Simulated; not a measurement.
## H_i (8-fold void) (0) in a 72-atom cell of SiO2 (P3_221)

Aim: the structure, spin and electronic states of H_i (8-fold void) in SiO2 (P3_221) with charge 0. The model is a cell of 72 host atoms with 1 H put in.

Main program and level: unnamed code; plane-wave PAW DFT, PBEsol; relaxation and single points of a defect supercell.

## Step 1: The starting structure

The cell holds 73 atoms: 24 Si, 48 O and 1 H. Its edges and angles: a = 9.896 Å, b = 9.896 Å, c = 10.882 Å, α = 90.0°, β = 90.0°, γ = 120.0°. It derives from SiO2 (space group P3_221). Nearest the centre at fractional (1.000, 0.174, 0.417): H73 at 0.00 Å, O53 at 2.28 Å, O4 at 2.28 Å, O59 at 2.28 Å, O7 at 2.28 Å, O15 at 2.39 Å, O45 at 2.39 Å, Si11 at 2.48 Å.

The host's dielectric constants go in as inputs: (2.49, 2.49, 2.52) for the electrons alone, (4.63, 4.63, 4.85) with the ions, from a response run on this crystal (DFPT, PBEsol) at that run's own cell.

The cell's shortest repeat is 9.9 Å.

The run is spin-polarised, with the moment locked to 1 μB.

## Step 2: Relaxing the atoms, PBEsol

Random displacements of about 0.05 Å break the site symmetry at the start, so that the relaxation can reach a distorted minimum if there is one. Forces are taken at one point at (¼, ¼, ¼). The electron count is odd, so at least one spin is unpaired; this run locks the moment at 1 μB.

The input, q0_M1.relax/input.yaml:

```yaml
crystal:
  lattice:
    - [9.89647401, 0.0, 0.0]
    - [-4.94823701, 8.5705979, 0.0]
    - [0.0, 0.0, 10.88248217]
  atoms:
    - { symbol: Si, position: [0.0, 0.23513139, 0.16666667] }
    - { symbol: Si, position: [0.26486861, 0.26486861, 0.0] }
    - { symbol: Si, position: [0.23513139, 0.0, 0.33333333] }
    - { symbol: O, position: [0.07267881, 0.36643258, 0.27399048] }
    - { symbol: O, position: [0.29375378, 0.42732119, 0.44065715] }
    - { symbol: O, position: [0.13356742, 0.20624622, 0.10732382] }
    - { symbol: O, position: [0.20624622, 0.13356742, 0.39267618] }
    - { symbol: O, position: [0.42732119, 0.29375378, 0.05934285] }
    - { symbol: O, position: [0.36643258, 0.07267881, 0.22600952] }
    - { symbol: Si, position: [0.0, 0.23513139, 0.66666667] }
    - { symbol: Si, position: [0.26486861, 0.26486861, 0.5] }
    - { symbol: Si, position: [0.23513139, 0.0, 0.83333333] }
    - { symbol: O, position: [0.07267881, 0.36643258, 0.77399048] }
    - { symbol: O, position: [0.29375378, 0.42732119, 0.94065715] }
    - { symbol: O, position: [0.13356742, 0.20624622, 0.60732382] }
    - { symbol: O, position: [0.20624622, 0.13356742, 0.89267618] }
    - { symbol: O, position: [0.42732119, 0.29375378, 0.55934285] }
    - { symbol: O, position: [0.36643258, 0.07267881, 0.72600952] }
    - { symbol: Si, position: [0.0, 0.73513139, 0.16666667] }
    - { symbol: Si, position: [0.26486861, 0.76486861, 0.0] }
    - { symbol: Si, position: [0.23513139, 0.5, 0.33333333] }
    - { symbol: O, position: [0.07267881, 0.86643258, 0.27399048] }
    - { symbol: O, position: [0.29375378, 0.92732119, 0.44065715] }
    - { symbol: O, position: [0.13356742, 0.70624622, 0.10732382] }
    - { symbol: O, position: [0.20624622, 0.63356742, 0.39267618] }
    - { symbol: O, position: [0.42732119, 0.79375378, 0.05934285] }
    - { symbol: O, position: [0.36643258, 0.57267881, 0.22600952] }
    - { symbol: Si, position: [0.0, 0.73513139, 0.66666667] }
    - { symbol: Si, position: [0.26486861, 0.76486861, 0.5] }
    - { symbol: Si, position: [0.23513139, 0.5, 0.83333333] }
    - { symbol: O, position: [0.07267881, 0.86643258, 0.77399048] }
    - { symbol: O, position: [0.29375378, 0.92732119, 0.94065715] }
    - { symbol: O, position: [0.13356742, 0.70624622, 0.60732382] }
    - { symbol: O, position: [0.20624622, 0.63356742, 0.89267618] }
    - { symbol: O, position: [0.42732119, 0.79375378, 0.55934285] }
    - { symbol: O, position: [0.36643258, 0.57267881, 0.72600952] }
    - { symbol: Si, position: [0.5, 0.23513139, 0.16666667] }
    - { symbol: Si, position: [0.76486861, 0.26486861, 0.0] }
    - { symbol: Si, position: [0.73513139, 0.0, 0.33333333] }
    - { symbol: O, position: [0.57267881, 0.36643258, 0.27399048] }
    - { symbol: O, position: [0.79375378, 0.42732119, 0.44065715] }
    - { symbol: O, position: [0.63356742, 0.20624622, 0.10732382] }
    - { symbol: O, position: [0.70624622, 0.13356742, 0.39267618] }
    - { symbol: O, position: [0.92732119, 0.29375378, 0.05934285] }
    - { symbol: O, position: [0.86643258, 0.07267881, 0.22600952] }
    - { symbol: Si, position: [0.5, 0.23513139, 0.66666667] }
    - { symbol: Si, position: [0.76486861, 0.26486861, 0.5] }
    - { symbol: Si, position: [0.73513139, 0.0, 0.83333333] }
    - { symbol: O, position: [0.57267881, 0.36643258, 0.77399048] }
    - { symbol: O, position: [0.79375378, 0.42732119, 0.94065715] }
    - { symbol: O, position: [0.63356742, 0.20624622, 0.60732382] }
    - { symbol: O, position: [0.70624622, 0.13356742, 0.89267618] }
    - { symbol: O, position: [0.92732119, 0.29375378, 0.55934285] }
    - { symbol: O, position: [0.86643258, 0.07267881, 0.72600952] }
    - { symbol: Si, position: [0.5, 0.73513139, 0.16666667] }
    - { symbol: Si, position: [0.76486861, 0.76486861, 0.0] }
    - { symbol: Si, position: [0.73513139, 0.5, 0.33333333] }
    - { symbol: O, position: [0.57267881, 0.86643258, 0.27399048] }
    - { symbol: O, position: [0.79375378, 0.92732119, 0.44065715] }
    - { symbol: O, position: [0.63356742, 0.70624622, 0.10732382] }
    - { symbol: O, position: [0.70624622, 0.63356742, 0.39267618] }
    - { symbol: O, position: [0.92732119, 0.79375378, 0.05934285] }
    - { symbol: O, position: [0.86643258, 0.57267881, 0.22600952] }
    - { symbol: Si, position: [0.5, 0.73513139, 0.66666667] }
    - { symbol: Si, position: [0.76486861, 0.76486861, 0.5] }
    - { symbol: Si, position: [0.73513139, 0.5, 0.83333333] }
    - { symbol: O, position: [0.57267881, 0.86643258, 0.77399048] }
    - { symbol: O, position: [0.79375378, 0.92732119, 0.94065715] }
    - { symbol: O, position: [0.63356742, 0.70624622, 0.60732382] }
    - { symbol: O, position: [0.70624622, 0.63356742, 0.89267618] }
    - { symbol: O, position: [0.92732119, 0.79375378, 0.55934285] }
    - { symbol: O, position: [0.86643258, 0.57267881, 0.72600952] }
    - { symbol: H, position: [1.0, 0.173757, 0.416667] }
  host:
    repeats: [2, 2, 2]
    atoms:
      - { symbol: Si, position: [0.0, 0.47026278, 0.33333333] }
      - { symbol: Si, position: [0.52973722, 0.52973722, 0.0] }
      # ... 7 more atoms of the perfect host
basis:
  ecutwfc: 420
  xc_grid: 2
hamiltonian:
  xc: pbesol
  pseudopotentials: { kind: paw, paw: { folder: soft_1 }, xc_functional: pbe }
kpoints:
  mp_grid: { grid: [1, 1, 1], shift: [0.25, 0.25, 0.25] }
magnetization:
  spin_polarized: true
  initial_magnetization: 1
  spin_locking: { lock_magnetization: hard }
scf:
  occupations: { method: fixed }
  max_iter: 60
output:
  forces: true
  charged_corrections:
    epsilon: [2.49, 2.49, 2.52]
    static_epsilon: [4.63, 4.63, 4.85]
    defect_position: [1.0, 0.173757, 0.416667]
relax:
  f_tol: 0.02
  max_steps: 80
  random_displacement: { amplitude: 0.05, seed: 1087 }
checkpoint:
  write: "../q0_M1.relax.run"
  compress: false
  write_wavefunctions: true
  write_every: 100000
```

On the command line:

```
$ dft run input.yaml --threads 4 --pin off --max-ram 7536MiB --backend cpu --events-out ev --progress --plain --runs-dir out
```

Numbers of over 12 decimals in the logs are rounded to 6 here.

What it wrote:

```text
[... repeated set-up lines and file paths are left out, and long positions are rounded to six places ...]
Engine: dft, aarch64-unknown-linux-gnu
Pseudopotentials: kind: paw
Pseudopotential: Si, paw, valence charge 4, recommended cutoff 420 eV (normal), soft_1/Si.paw
Pseudopotential: O, paw, valence charge 6, recommended cutoff 420 eV (normal), soft_1/O.paw
Pseudopotential: H, paw, valence charge 1, recommended cutoff 420 eV (normal), soft_1/H.paw
Functional definition: PBEsol
  exchange = pbesol_x
  correlation = pbesol_c
Crystal: 73 atoms, lattice volume = 923.038 Å³
Basis set: ecut = 420 eV, 18049 PW (Γ), exchange–correlation on 144×144×150 points (8 copies of the dense FFT grid, shifted against one another)
Bands: 266, of which v1, the nominal top of the filled ones, is band 193 counted from 1 (192 counted from 0)
Symmetry: 1 space group operations
k-points: 1
Non-local potential: Si, projectors of the file, l = 0: 2, l = 1: 2, l = 2: 1
Non-local potential: O, projectors of the file, l = 0: 2, l = 1: 2, l = 2: 1
Non-local potential: H, projectors of the file, l = 0: 2, l = 1: 1
PAW form: soft (Blöchl's): semilocal exchange-correlation on the pseudo side does not see the compensation charge
PAW frozen core: Si, regenerated for the run's functional, and the local potential with it (the file was generated under x = pbe(κ = 0.804, μ = 0.219515), c = pbe(β = 0.066725))
PAW frozen core: O, regenerated for the run's functional, and the local potential with it (the file was generated under x = pbe(κ = 0.804, μ = 0.219515), c = pbe(β = 0.066725))
PAW one-centre angular grid: Si, 110 points (default); XC on 64 Gauss nodes
PAW one-centre angular grid: O, 110 points (default); XC on 64 Gauss nodes
PAW one-centre angular grid: H, 110 points (default); XC on 64 Gauss nodes
Starting moments: Σ|m| = 1 μB on 73 of 73 sites
Initial wavefunctions: pseudopotential atomic-orbital guess
Functional: x = pbesol(κ = 0.804, μ = 0.123457), c = pbesol(β = 0.046)
SCF iter   1: F=—  HF=-41963.466301 eV  |F-HF|=—  |Δ(HF+E_count)|=         —  Δρ=6.21e-2 (↑6.13e-2 ↓6.21e-2)  dr2=1.26e2  dr2_m=4.08e-1  M=1.000 μB ∫|m|=1.044 μB  β_m=0.30  ethr=3.10e-3  ⟨swp⟩=5.0  Hψ=1740  notcnv=0  defer=138
preconditioner: auto → Resta (q_TF=auto, 2.358 Å⁻¹)  ε∞=2.8  [insulator: Δε(μ)=3.777 eV  Ē_g=17.871 eV  n_scr=212 (ndim 8)  ℏωp=24.0 eV  f_vac=0.006  ε∞_Penn≈2.8]
spin=Collinear: Resta preconditioning applied to the charge; magnetization (m = ρ↑ − ρ↓) channel mixes plain (no charge-response kernel on spin).
SCF iter   2: F=—  HF=-41934.946324 eV  |F-HF|=—  |Δ(HF+E_count)|=    2.85e1  Δρ=2.89e-2 (↑2.87e-2 ↓2.89e-2)  dr2=2.76e1  dr2_m=2.20e-1  M=1.000 μB ∫|m|=1.039 μB  β_m=0.42  ethr=3.10e-3  ⟨swp⟩=3.0  Hψ=951  notcnv=0  defer=142
SCF iter   3: F=—  HF=-41929.021949 eV  |F-HF|=—  |Δ(HF+E_count)|=    5.92e0  Δρ=1.26e-2 (↑1.26e-2 ↓1.24e-2)  dr2=2.71e0  dr2_m=4.90e-2  M=1.000 μB ∫|m|=1.068 μB  β_m=0.67  ethr=3.10e-3  ⟨swp⟩=2.0  Hψ=820  notcnv=0  defer=143
SCF iter   4: F=—  HF=-41929.006194 eV  |F-HF|=—  |Δ(HF+E_count)|=   1.58e-2  Δρ=1.14e-3 (↑1.14e-3 ↓1.11e-3)  dr2=4.97e-2  dr2_m=2.11e-4  M=1.000 μB ∫|m|=1.047 μB  β_m=0.78  ethr=7.05e-4  ⟨swp⟩=4.0  Hψ=865  notcnv=0  defer=142
SCF iter   5: F=—  HF=-41929.048655 eV  |F-HF|=—  |Δ(HF+E_count)|=   4.25e-2  Δρ=6.54e-4 (↑6.48e-4 ↓6.54e-4)  dr2=1.23e-2  dr2_m=1.85e-5  M=1.000 μB ∫|m|=1.042 μB  β_m=0.78  ethr=1.29e-5  ⟨swp⟩=3.0  Hψ=833  notcnv=0  defer=143
SCF iter   6: F=—  HF=-41929.055335 eV  |F-HF|=—  |Δ(HF+E_count)|=   6.68e-3  Δρ=3.30e-4 (↑3.29e-4 ↓3.30e-4)  dr2=2.95e-3  dr2_m=3.86e-6  M=1.000 μB ∫|m|=1.041 μB  β_m=0.74  ethr=3.19e-6  ⟨swp⟩=3.0  Hψ=790  notcnv=0  defer=143
SCF iter   7: F=—  HF=-41929.055680 eV  |F-HF|=—  |Δ(HF+E_count)|=   3.46e-4  Δρ=1.10e-4 (↑1.10e-4 ↓1.09e-4)  dr2=3.47e-4  dr2_m=5.99e-7  M=1.000 μB ∫|m|=1.041 μB  β_m=0.83  ethr=7.67e-7  ⟨swp⟩=2.0  Hψ=788  notcnv=0  defer=143
SCF iter   8: F=—  HF=-41929.056033 eV  |F-HF|=—  |Δ(HF+E_count)|=   3.53e-4  Δρ=4.11e-5 (↑4.11e-5 ↓4.07e-5)  dr2=4.54e-5  dr2_m=7.23e-8  M=1.000 μB ∫|m|=1.041 μB  β_m=0.70  ethr=9.03e-8  ⟨swp⟩=2.0  Hψ=787  notcnv=0  defer=143
SCF iter   9: F=-41929.056058 eV  HF=-41929.056055 eV  |F-HF|=2.97e-6  |Δ(HF+E_count)|=   2.19e-5  Δρ=5.23e-6 (↑5.23e-6 ↓4.84e-6)  dr2=9.36e-7  dr2_m=1.47e-8  M=1.000 μB ∫|m|=1.041 μB  ethr=2.60e-9  ⟨swp⟩=4.0  Hψ=1599  notcnv=0
SCF 1 converged in 9 iterations: F = -41929.056058 eV  dr2 = 9.36e-7
  greatest PAW one-centre occupation: 0.864 electrons in one spin orbital (limit 2), on the O atom at site 70 (counted from 0), in its partial waves of l = 0
relax step   1: F+E_penalty+E_count = -41929.05605772 eV  Δ(F+E_penalty+E_count) = +0.000e0 eV  max|allowed force component| = 4.126e0 eV/Å  Δτ_max = 0.0000 Å  (9 SCF iters, dr2 threshold 1.00e-5 eV, accepted)
[... the SCF cycles and remarks between the steps are left out from here to the last step ...]
relax step   2: F+E_penalty+E_count = -41930.84276856 eV  Δ(F+E_penalty+E_count) = -1.787e0 eV  max|allowed force component| = 2.416e0 eV/Å  Δτ_max = 0.0577 Å  (6 SCF iters, dr2 threshold 1.00e-4 eV, accepted)
relax step   3: F+E_penalty+E_count = -41931.91403846 eV  Δ(F+E_penalty+E_count) = -1.071e0 eV  max|allowed force component| = 7.606e-1 eV/Å  Δτ_max = 0.2000 Å  (6 SCF iters, dr2 threshold 1.00e-4 eV, accepted)
relax step   4: F+E_penalty+E_count = -41932.03764712 eV  Δ(F+E_penalty+E_count) = -1.236e-1 eV  max|allowed force component| = 2.084e-1 eV/Å  Δτ_max = 0.1946 Å  (6 SCF iters, dr2 threshold 5.73e-5 eV, accepted)
relax step   5: F+E_penalty+E_count = -41932.06208588 eV  Δ(F+E_penalty+E_count) = -2.444e-2 eV  max|allowed force component| = 1.686e-1 eV/Å  Δτ_max = 0.0698 Å  (8 SCF iters, dr2 threshold 3.26e-6 eV, accepted)
relax step   6: F+E_penalty+E_count = -41932.06683428 eV  Δ(F+E_penalty+E_count) = -4.748e-3 eV  max|allowed force component| = 3.543e-2 eV/Å  Δτ_max = 0.0576 Å  (7 SCF iters, dr2 threshold 2.14e-6 eV, accepted)
relax step   7: F+E_penalty+E_count = -41932.06860466 eV  Δ(F+E_penalty+E_count) = -1.770e-3 eV  max|allowed force component| = 1.786e-2 eV/Å  Δτ_max = 0.0566 Å  (8 SCF iters, accepted)
SCF iter   1: F=—  HF=-41932.064654 eV  |F-HF|=—  |Δ(HF+E_count)|=         —  Δρ=3.74e-4 (↑3.74e-4 ↓2.97e-4)  dr2=4.42e-4  dr2_m=8.10e-4  M=1.000 μB ∫|m|=1.043 μB  β_m=0.30  ethr=2.82e-6  ⟨swp⟩=5.0  Hψ=1056  notcnv=0  defer=143
SCF iter   2: F=—  HF=-41932.066069 eV  |F-HF|=—  |Δ(HF+E_count)|=   1.42e-3  Δρ=2.77e-4 (↑2.77e-4 ↓2.11e-4)  dr2=2.37e-4  dr2_m=4.29e-4  M=1.000 μB ∫|m|=1.043 μB  β_m=0.65  ethr=1.15e-7  ⟨swp⟩=2.5  Hψ=783  notcnv=0  defer=138
SCF iter   3: F=—  HF=-41932.069806 eV  |F-HF|=—  |Δ(HF+E_count)|=   3.74e-3  Δρ=3.27e-5 (↑3.27e-5 ↓3.25e-5)  dr2=2.24e-5  dr2_m=1.39e-6  M=1.000 μB ∫|m|=1.043 μB  β_m=0.61  ethr=6.16e-8  ⟨swp⟩=3.5  Hψ=1123  notcnv=0  defer=139
SCF iter   4: F=—  HF=-41932.068782 eV  |F-HF|=—  |Δ(HF+E_count)|=   1.02e-3  Δρ=1.36e-5 (↑1.19e-5 ↓1.36e-5)  dr2=2.83e-6  dr2_m=5.39e-7  M=1.000 μB ∫|m|=1.043 μB  β_m=0.76  ethr=5.81e-9  ⟨swp⟩=2.0  Hψ=712  notcnv=0  defer=137
SCF iter   5: F=—  HF=-41932.068784 eV  |F-HF|=—  |Δ(HF+E_count)|=   2.42e-6  Δρ=3.73e-6 (↑3.48e-6 ↓3.73e-6)  dr2=3.20e-7  dr2_m=4.73e-8  M=1.000 μB ∫|m|=1.043 μB  β_m=0.77  ethr=7.36e-10  ⟨swp⟩=2.5  Hψ=711  notcnv=0  defer=137
iter 6 did not close the SCF: its close was put off for a magnetic moment that had not settled (scf_convergence_deferred on its scf_iter line)
SCF iter   6: F=-41932.068784 eV  HF=-41932.068784 eV  |F-HF|=1.16e-10  |Δ(HF+E_count)|=   1.69e-7  Δρ=2.05e-6 (↑2.05e-6 ↓1.61e-6)  dr2=7.40e-8  dr2_m=5.53e-9  M=1.000 μB ∫|m|=1.043 μB  β_m=0.89  ethr=2.60e-11  ⟨swp⟩=5.0  Hψ=1689  notcnv=0
SCF iter   7: F=-41932.068784 eV  HF=-41932.068784 eV  |F-HF|=1.92e-8  |Δ(HF+E_count)|=   3.90e-8  Δρ=1.13e-6 (↑1.03e-6 ↓1.13e-6)  dr2=3.01e-8  dr2_m=5.18e-10  M=1.000 μB ∫|m|=1.043 μB  ethr=1.92e-11  ⟨swp⟩=2.0  Hψ=1612  notcnv=0
SCF 8 converged in 7 iterations: F = -41932.068784 eV  dr2 = 3.01e-8
relax step   8: F+E_penalty+E_count = -41932.06878422 eV  Δ(F+E_penalty+E_count) = -1.796e-4 eV  max|allowed force component| = 9.842e-3 eV/Å  Δτ_max = 0.0211 Å  (7 SCF iters, accepted)
NSCF: frozen V_eff on 1 k-points
the band table was solved once a step of the walk had ended and its energy, with any forces and stress, was formed, with the checks that follow a solve (2892 applications of the Hamiltonian). They found nothing against the state; [...]
SCF converged after 7 iterations
Stability checked in part: among states of this total moment the steps that led to this state did not find it unstable. No probe was made; neither looks for a lower state of another moment (fixed_total_moment; see scf.lower_state_search)
Magnetization: 1.0000 μB (193.0000 up, 192.0000 down)
Absolute magnetization: 1.0426 μB (∫|ρ↑−ρ↓|, with the PAW one-centre terms)
Spin contamination: 0.0015 ħ² per cell (⟨S²⟩ above its minimum at these occupations)
Per-site moments (μB) at R_I (Å): [(-7.639981247964819e-5, 0.668229), (-8.955464888507652e-6, 0.668005), (0.000645634, 0.667173), [... 70 left out ...]
Free energy (F): -41932.068784 eV
Harris-Foulkes:  -41932.068784 eV  (|F-HF|=1.92e-8)
Internal energy: -41932.068784 eV  (E = F + TS)
E sigma→0 (E₀):  -41932.068784 eV
Fermi energy:    3.929041 (↑ 3.929041, ↓ 2.222815) eV
--- Per-component energies (eV) ---
  E_band       = -1723.867205
  E_kinetic    = 9305.759842
  E_local      = -23449.193696  (includes V_loc(G=0)·N_el)
  E_nonlocal   = 3060.847242
  E_hartree    = 8544.945063
  E_xc         = -4767.965299
  E_vxc        = -5544.098541  (∫ρ·V_xc dr)
  E_paw        = -19535.881682  (= ΣΔE_a)
  E_vpaw       = -2187.114174  (= ΣTr[D̂ρ^β])
  E_aug_tail   = 0.039343  (compensation charges beyond the density's cutoff)
  E_ewald      = -15093.070873
  E_core_change = 2.451277  (= ΣΔE_core)
  E_smearing   = -0.000000  (= −TS)
  E_closure    = -0.000000  (closes the sum)
  Σ components = -41932.068784   (vs F -41932.068784, Δ=0.00e0)
--- Forces (eV/Å), atoms counted from 1 ---
  atom   1  Si     0.00315590     0.00520424    -0.00488944
  atom   2  Si     0.00317453    -0.00136585    -0.00046547
  [... 1 atom left out ...]
  atom   4  O     -0.00221825    -0.00410124    -0.00028374
  atom   5  O      0.00229568    -0.00570341     0.00434433
  [... 1 atom left out ...]
  atom   7  O     -0.00129618    -0.00190132    -0.00408516
  [... 3 atoms left out ...]
  atom  11  Si     0.00470707     0.00600097    -0.00345637
  [... 3 atoms left out ...]
  atom  15  O     -0.00037654    -0.00213529     0.00001623
  [... 23 atoms left out ...]
  atom  39  Si    -0.00518132     0.00128582     0.00984191
  [... 5 atoms left out ...]
  atom  45  O     -0.00045898    -0.00319491    -0.00311001
  [... 7 atoms left out ...]
  atom  53  O      0.00628471     0.00262543     0.00145989
  [... 5 atoms left out ...]
  atom  59  O     -0.00094478     0.00095953     0.00057626
  [... 13 atoms left out ...]
  atom  73  H      0.00093093    -0.00133405     0.00132719
  max |Σ_I F_I| component: 8.76e-5 eV/Å
--- Band table (eV) ---
  k-point 0 ↑: bands = ["-16.8252", "-16.6729", "-16.6642", "-16.6181", [... 258 left out ...] "14.0169", "14.0847", "14.1128", "14.1509"]
  k-point 0 ↓: bands = ["-16.8196", "-16.6656", "-16.6617", "-16.6121", [... 258 left out ...] "14.0417", "14.1104", "14.1340", "14.1571"]
--- Relaxed structure (8 steps of the walk, 8 accepted, 0 SCFs on fresh bases) ---
  F+E_penalty+E_count = -41932.06878422 eV   max|allowed force component| = 9.842e-3 eV/Å
  atoms:
    - { symbol: Si, position: [-0.000309, 0.235142, 0.164603] }
    - { symbol: Si, position: [0.265731, 0.264358, 0.001606] }
    [... 1 atom left out ...]
    - { symbol: O, position: [0.072641, 0.371622, 0.268097] }
    - { symbol: O, position: [0.291294, 0.426143, 0.438181] }
    [... 1 atom left out ...]
    - { symbol: O, position: [0.212186, 0.133274, 0.394841] }
    [... 3 atoms left out ...]
    - { symbol: Si, position: [0.264491, 0.265970, 0.500491] }
    [... 3 atoms left out ...]
    - { symbol: O, position: [0.135786, 0.209070, 0.610293] }
    [... 23 atoms left out ...]
    - { symbol: Si, position: [0.735886, 0.001560, 0.333994] }
    [... 5 atoms left out ...]
    - { symbol: O, position: [0.864462, 0.073258, 0.224113] }
    [... 7 atoms left out ...]
    - { symbol: O, position: [0.927558, 0.299285, 0.566573] }
    [... 5 atoms left out ...]
    - { symbol: O, position: [0.788318, 0.921409, 0.439740] }
    [... 13 atoms left out ...]
    - { symbol: H, position: [1.000209, 0.173920, 0.417175] }
```

It took 3.8 min on 4 threads of Arm Neoverse V1, shared host; peak memory 2.7 GiB; 15 min of CPU time.

Step by step:

```tsv
step	energy less that of the first step (eV)	largest force component (eV/Å)
1	0.0000	4.1257
2	-1.7867	2.4163
3	-2.8580	0.7606
4	-2.9816	0.2084
5	-3.0060	0.1686
6	-3.0108	0.0354
7	-3.0125	0.0179
8	-3.0127	0.0098
```

The atoms that moved most (Å, from the sites as typed, ahead of the random displacement, the mean shift of all atoms taken out):

```tsv
atom	dx	dy	dz	length
O53	-0.027	0.047	0.073	0.091
O4	-0.028	0.044	-0.070	0.088
O13	0.012	-0.027	0.056	0.063
O7	0.059	-0.003	0.017	0.061
O44	0.016	-0.023	-0.053	0.060
O59	-0.026	-0.051	-0.016	0.059
O17	-0.020	0.048	0.010	0.053
O58	-0.029	0.038	-0.007	0.048
```

The largest force component ends at 0.0098 eV/Å, within the tolerance of 0.02 eV/Å. The energy fell by 3.01 eV, counted from the randomly displaced start.

Neighbours of H73 at the end:

```tsv
atom	distance (Å)
O59	2.337
O7	2.338
O4	2.360
O53	2.365
O15	2.423
O45	2.423
Si39	2.472
Si11	2.472
```

(Continued in part 2 of 2.)

[Logs are printed without paths, hosts, clocks, repeated set-up lines and the standing remarks that a program may print on its own settings, such as how far it seeks lower states.]

[Hosts, paths, dates, database ids (printed as entryN), source tags and the programs' standing remarks are cut or masked in the printed files.]

[A defect's name tells the site on which it was built; relaxed atoms can leave that site.]

[For some hosts the program warned that the k-mesh of the response run may be too coarse for force constants and the static dielectric constant; such warnings are not shown here.]
